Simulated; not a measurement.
# Charge state 0 of Zn_Sr in SrCl2 (Fm-3m), part 2 of 2

Aim: the structure, spin and electronic states of Zn_Sr in SrCl2 (Fm-3m) with charge 0. The model is a cell of 54 host atoms with 1 Sr taken out and 1 Zn put in.

Plane-wave PAW DFT, PBEsol; relaxation and single points of a defect supercell.

So far: The starting structure; Geometry, PBEsol.

## Step 3: Levels and charges at this geometry

Level of this step: plane-wave PAW DFT, PBEsol; single point of a neutral defect supercell on the structure relaxed with PBEsol.

The relaxed structure is kept and the sampling changed to a 2×2×2 shifted mesh. This run also reports how far each state near the gap is spread.

The sampling is now a 2×2×2 shifted mesh.

q0.point/input.yaml reads:

```yaml
crystal:
  checkpoint: "../q0.relax.run"
  host: checkpoint
basis:
  ecutwfc: 420
  xc_grid: 2
hamiltonian:
  xc: pbesol
kpoints:
  mp_grid: { grid: [2, 2, 2], shift: [0.5, 0.5, 0.5] }
scf:
  occupations: { method: fermi_dirac, width: 0.01 }
  max_iter: 60
output:
  forces: true
  eigenvalues: true
  charged_corrections:
    epsilon: 3.02
    static_epsilon: 7.8
    defect_position: [0.5, 0.333333, 0.666667]
  eigenstates: { localisation: true }
  populations: true
  band_densities: [{ bands: [v1, v1] }, { bands: [c1, c1] }]
  write_density: true
  write_potential: true
  volumetric_format: npy
  elf: true
checkpoint:
  read: "../q0.relax.run"
  write: "../q0.point.run"
  compress: false
  write_wavefunctions: false
  write_every: 100000
```

On the command line:

```console
$ dft run input.yaml --threads 4 --pin off --max-ram 7536MiB --backend cpu --events-out ev --progress --plain --runs-dir out
```

Numbers of over 12 decimals in the logs are rounded to 6 here.

What it wrote:

```text
[...]
crystal.checkpoint: the structure is that of <dir>, a `relax` run, at its step 11: its result, under pbesol at a charge of 0 e; 54 atoms read, 0 with a starting moment; crystal.structure_sha256 for this input is
[...]
Crystal: 54 atoms, lattice volume = 1483.219 Å³
Basis set: ecut = 420 eV, 29085 PW (Γ), exchange–correlation on 144×200×200 points (8 copies of the dense FFT grid, shifted against one another)
Bands: 271, of which v1, the nominal top of the filled ones, is band 217 counted from 1 (216 counted from 0)
Symmetry: 1 space group operations
[...]
k-points: 4 of 8 (time reversal used)
[...]
SCF iter   4: F=-100968.046648 eV  HF=-100968.046648 eV  |F-HF|=7.31e-8  |Δ(HF+E_count)|=   4.39e-7  Δρ=1.11e-6  dr2=2.99e-8  ethr=2.30e-11  ⟨swp⟩=12.8  Hψ=8817  notcnv=0
SCF 1 converged in 4 iterations: F = -100968.046648 eV  dr2 = 2.99e-8
[...]
SCF converged after 4 iterations
Free energy (F): -100968.046648 eV
[...]
Internal energy: -100968.046648 eV  (E = F + TS)
E sigma→0 (E₀):  -100968.046648 eV
Fermi energy:    5.532772 eV
[...]
--- Forces (eV/Å), atoms counted from 1 ---
  atom   1  Sr    -0.00528810     0.00702398    -0.00627350
  atom   2  Cl     0.00241983     0.00192796     0.00126790
  [... 2 atoms left out ...]
  atom   5  Cl     0.00387210    -0.00016778     0.00180470
  [... 2 atoms left out ...]
  atom   8  Cl    -0.00212278     0.00344079     0.00231900
  [... 5 atoms left out ...]
  atom  14  Cl     0.00014994     0.00408916    -0.00078433
  [... 3 atoms left out ...]
  atom  18  Cl     0.00174845     0.00782500     0.00134604
  [... 13 atoms left out ...]
  atom  32  Cl     0.00593088    -0.00112654     0.00148286
  [... 3 atoms left out ...]
  atom  36  Cl     0.01166602    -0.00151984    -0.00082453
  [... 5 atoms left out ...]
  atom  42  Cl    -0.00033112     0.00303366    -0.00448491
  atom  43  Zn    -0.00370253    -0.00823215     0.00392126
  [... 1 atom left out ...]
  atom  45  Cl    -0.00327564    -0.00003688    -0.01133854
  [... 3 atoms left out ...]
  atom  49  Sr     0.00001093    -0.00400560     0.00481313
  [... 5 atoms left out ...]
  max |Σ_I F_I| component: 1.52e-5 eV/Å
--- Band table (eV) ---
[...]
[... further k-points left out ...]
--- Löwdin populations: 54 sites ---
  site symbol       q [e]
     0     Sr      8.3606
     1     Cl      7.7157
  [... 2 atoms left out ...]
     4     Cl      7.7203
  [... 2 atoms left out ...]
     7     Cl      7.6702
  [... 5 atoms left out ...]
    13     Cl      7.7248
  [... 3 atoms left out ...]
    17     Cl      7.6316
  [... 13 atoms left out ...]
    31     Cl      7.7204
  [... 3 atoms left out ...]
    35     Cl      7.6335
  [... 5 atoms left out ...]
    41     Cl      7.7228
    42     Zn     10.6375
  [... 1 atom left out ...]
    44     Cl      7.6319
  [... 3 atoms left out ...]
    48     Sr      8.3587
  [... 5 atoms left out ...]
  spilling = 0.008679 (of n_electrons = 434.000000)
--- Band densities, each state counted as filled ---
  window                                       electrons  max residual (eV)  cut levels
  bands: [v1, v1]                               2.000000             1.7e-9           0
  bands: [c1, c1]                               2.000000             2.7e-4           0
```

Wall time 3.2 min (4 threads of Arm Neoverse N1, shared host); peak memory 6.4 GiB.

Under PBEsol at a 2×2×2 shifted mesh the largest force component on this structure is 0.01 eV/Å.

States next to the filling edge at the first k-point, on the run's own zero (eigenstates.tsv). The participation number counts the atoms that a state is spread over, of 54; bands count from 0.

```csv
spin,band,energy (eV),occupation,participation,largest share on,share
both,211,2.969,2.00,18.1,Cl42,0.11
both,212,3.026,2.00,23.5,Cl42,0.10
both,213,3.063,2.00,9.2,Cl5,0.23
both,214,3.087,2.00,24.4,Cl14,0.08
both,215,3.143,2.00,10.1,Cl14,0.25
both,216,3.266,2.00,6.0,Cl42,0.35
both,217,7.787,0.00,6.1,Zn43,0.36
both,218,8.784,0.00,50.8,Sr28,0.03
both,219,8.903,0.00,36.6,Sr37,0.07
both,220,8.942,0.00,38.7,Sr28,0.05
both,221,8.983,0.00,41.2,Sr19,0.05
```

Under PBEsol at the first k-point of a 2×2×2 shifted mesh, the highest filled state is spread over 6 of 54 atoms, and the lowest empty one, 4.52 eV above it, is spread over 6 of 54 atoms.

Valence electrons by atom (Löwdin), nearest atoms first, with the excess over far atoms of the same element, which can also hold differences between inequivalent host sites (the log counts sites from 0):

```csv
atom,distance from the centre (Å),electrons,excess
Zn43,1.16,10.638,-
Cl18,2.48,7.632,-0.083
Cl45,2.49,7.632,-0.083
Cl36,2.49,7.633,-0.081
Cl42,3.09,7.723,0.008
Cl5,3.20,7.720,0.006
Cl32,3.21,7.720,0.006
Cl14,3.23,7.725,0.010
```

Smooth density of the highest filled band in the bc plane at fractional x = 0.500, through the centre, with atoms of Sr and Zn within 0.45 Å of it.

Ten steps, logarithmic in the rise over the least value, from '0' (0.00 × 1e-2 Å⁻³) to '9' (4.60 × 1e-2 Å⁻³), each cell a mean:
```
00000000000000000000000000000000000000000
00000000000000000000000000000000011221000
00000000000001111000001100000000001232100
00012100000001222100000000000000000122210
00012210000000123210000000000001110001110
00001211000000001110000000000001111000000
00000011100000011221000000000000000000000
00000000000000000000000000001000000000010
00000002221000000013332100000000000000000
00000003454201221014676410000000000000000
00000111466411455432578740110000000000000
00110000135421478875246651110122100000000
00122100001210368998621331000134321000000
00012320000000024677631000000023431000000
00000110000000001233211000000001111000000
00000000000111111234432100001100000000000
00000000000012000001111100000100000000000
00000001110000000001244431000000001100000
00000001222100000000246653100000001211000
00000000111100000000023443200000000111000
00001100000000000000000111000011000000000
00001110000000000000000000000011110000000
00000000000000000000000000000000000000000
00000000000000000000000000000000000000000
```
Columns run along b (14.7 Å), rows up along c (14.7 Å). Atoms in or near the plane, at fractional coordinates: Sr at (0.99, 0.01), Sr at (0.00, 0.33), Sr at (0.00, 0.66), Sr at (0.33, 0.01), Sr at (0.34, 0.34), Zn at (0.30, 0.76), Sr at (0.67, 0.99), Sr at (0.66, 0.34), Sr at (0.67, 0.66).

Smooth density of the lowest empty band in the bc plane at fractional x = 0.500, through the centre, with atoms of Sr and Zn within 0.45 Å of it.

Ten even steps from '0' (0.00 Å⁻³) to '9' (0.14 Å⁻³), each cell a mean:
```
00000000000000000000000000000000000000000
00000000000000000000000000000000000000000
00000000000000000000000000000000000000000
00000000011100000000000000000000000000000
00000110034431011000000000000000000000000
00000121036334202210000000000000000000000
00000000015767730010000000000000000000000
00000000002589962000000000000000000000000
00000000000124432100000000000000000000000
00000000000000111000000000000000000000000
00000000000000000000000000000000000000000
00000000000000000000000000000000000000000
00000000000000000000000000000000000000000
00000000000000000000000000000000000000000
00000000000000000000000000000000000000000
00000000000000000000000000000000000000000
00000000000000000000000000000000000000000
00000000000000000000000000000000000000000
00000000000000000000000000000000000000000
00000000000000000000000000000000000000000
00000000000000000000000000000000000000000
00000000000000000000000000000000000000000
00000000000000000000000000000000000000000
00000000000000000000000000000000000000000
```
Columns run along b (14.7 Å), rows up along c (14.7 Å). Atoms in or near the plane, at fractional coordinates: Sr at (0.99, 0.01), Sr at (0.00, 0.33), Sr at (0.00, 0.66), Sr at (0.33, 0.01), Sr at (0.34, 0.34), Zn at (0.30, 0.76), Sr at (0.67, 0.99), Sr at (0.66, 0.34), Sr at (0.67, 0.66).

ELF in the bc plane at fractional x = 0.500, through the centre, with atoms of Sr and Zn within 0.45 Å of it. It is the smooth field of the valence electrons, not physical close to the nuclei.

Values, 13 rows by 16 columns, each cell a mean:
```
0.72 0.30 0.38 0.50 0.30 0.62 0.63 0.21 0.50 0.33 0.57 0.75 0.22 0.45 0.42 0.48
0.10 0.28 0.22 0.37 0.20 0.19 0.28 0.21 0.76 0.77 0.20 0.22 0.14 0.50 0.83 0.53
0.12 0.75 0.77 0.28 0.11 0.40 0.83 0.59 0.22 0.39 0.15 0.44 0.74 0.34 0.32 0.35
0.45 0.35 0.72 0.54 0.11 0.15 0.59 0.76 0.24 0.45 0.62 0.35 0.55 0.54 0.20 0.65
0.59 0.40 0.17 0.18 0.07 0.08 0.08 0.11 0.15 0.33 0.56 0.72 0.16 0.21 0.19 0.62
0.38 0.22 0.44 0.74 0.37 0.03 0.07 0.09 0.62 0.62 0.27 0.37 0.11 0.57 0.73 0.30
0.21 0.54 0.25 0.47 0.45 0.11 0.60 0.45 0.22 0.50 0.23 0.32 0.55 0.23 0.49 0.32
0.28 0.59 0.64 0.12 0.42 0.38 0.45 0.75 0.33 0.35 0.45 0.25 0.63 0.50 0.15 0.46
0.59 0.29 0.17 0.10 0.62 0.51 0.55 0.17 0.14 0.45 0.53 0.66 0.12 0.16 0.20 0.69
0.59 0.32 0.39 0.67 0.35 0.47 0.50 0.15 0.60 0.44 0.40 0.55 0.15 0.66 0.60 0.34
0.15 0.37 0.21 0.60 0.59 0.12 0.41 0.28 0.43 0.71 0.22 0.27 0.30 0.34 0.72 0.39
0.19 0.67 0.61 0.11 0.29 0.20 0.58 0.79 0.30 0.17 0.17 0.38 0.77 0.40 0.16 0.30
0.59 0.20 0.23 0.11 0.71 0.55 0.41 0.33 0.22 0.46 0.67 0.50 0.29 0.26 0.32 0.67
```
Columns run along b (14.7 Å), rows up along c (14.7 Å). Atoms in or near the plane, at fractional coordinates: Sr at (0.99, 0.01), Sr at (0.00, 0.33), Sr at (0.00, 0.66), Sr at (0.33, 0.01), Sr at (0.34, 0.34), Zn at (0.30, 0.76), Sr at (0.67, 0.99), Sr at (0.66, 0.34), Sr at (0.67, 0.66).

## Step 4: Results

| Item | Value |
| --- | --- |
| charge | 0 |
| total moment | none, the run has no spin polarisation |
| energy gained in the first finished relaxation of this state as set up | 1.57 eV, from the randomly displaced start |
| largest displacement from the ideal sites | 1.15 Å |
| neighbours of Zn43 | Cl 2.27, Cl 2.27, Cl 2.28, Cl 2.37, Cl 3.77, Cl 3.77, Cl 3.78 Å |
| move of Zn43 off its site | 1.15 Å |
| highest filled state at the first k-point | spread over 6 of 54 atoms |
| lowest empty state at the first k-point | 4.52 eV above it, spread over 6 of 54 atoms |

**Reading.** At charge 0 the cell relaxes by 1.57 eV from its start (a figure that depends in part on that start) in its first finished relaxation; after the last one (PBEsol) atoms stand up to 1.15 Å from the ideal sites; at the first k-point the highest filled state is spread over 6 of 54 atoms and the lowest empty one lies 4.52 eV above it. place-levels (PBEsol) holds charge 0 at 0 μB, and puts (+1/0) at -0.14 eV and (0/−1) at 3.77 eV above the valence top, with a gap of 5.25 eV. The energy fell by 1.575 eV from the randomly displaced start; against the sites as typed, Zn43 ends farthest off, by 1.15 Å, once the mean shift is taken out. Zn43 ends 1.16 Å from where it was put, so the defect's name tells the start alone. Keep in mind: PBEsol makes the gap too small and tends to spread out bound carriers.

[Logs are printed without paths, hosts, clocks, repeated set-up lines and the standing remarks that a program may print on its own settings, such as how far it seeks lower states.]

[Hosts, paths, dates, database ids (printed as entryN), source tags and the programs' standing remarks are cut or masked in the printed files.]

[A defect's name tells the site on which it was built; relaxed atoms can leave that site.]

[For some hosts the program warned that the k-mesh of the response run may be too coarse for force constants and the static dielectric constant; such warnings are not shown here.]
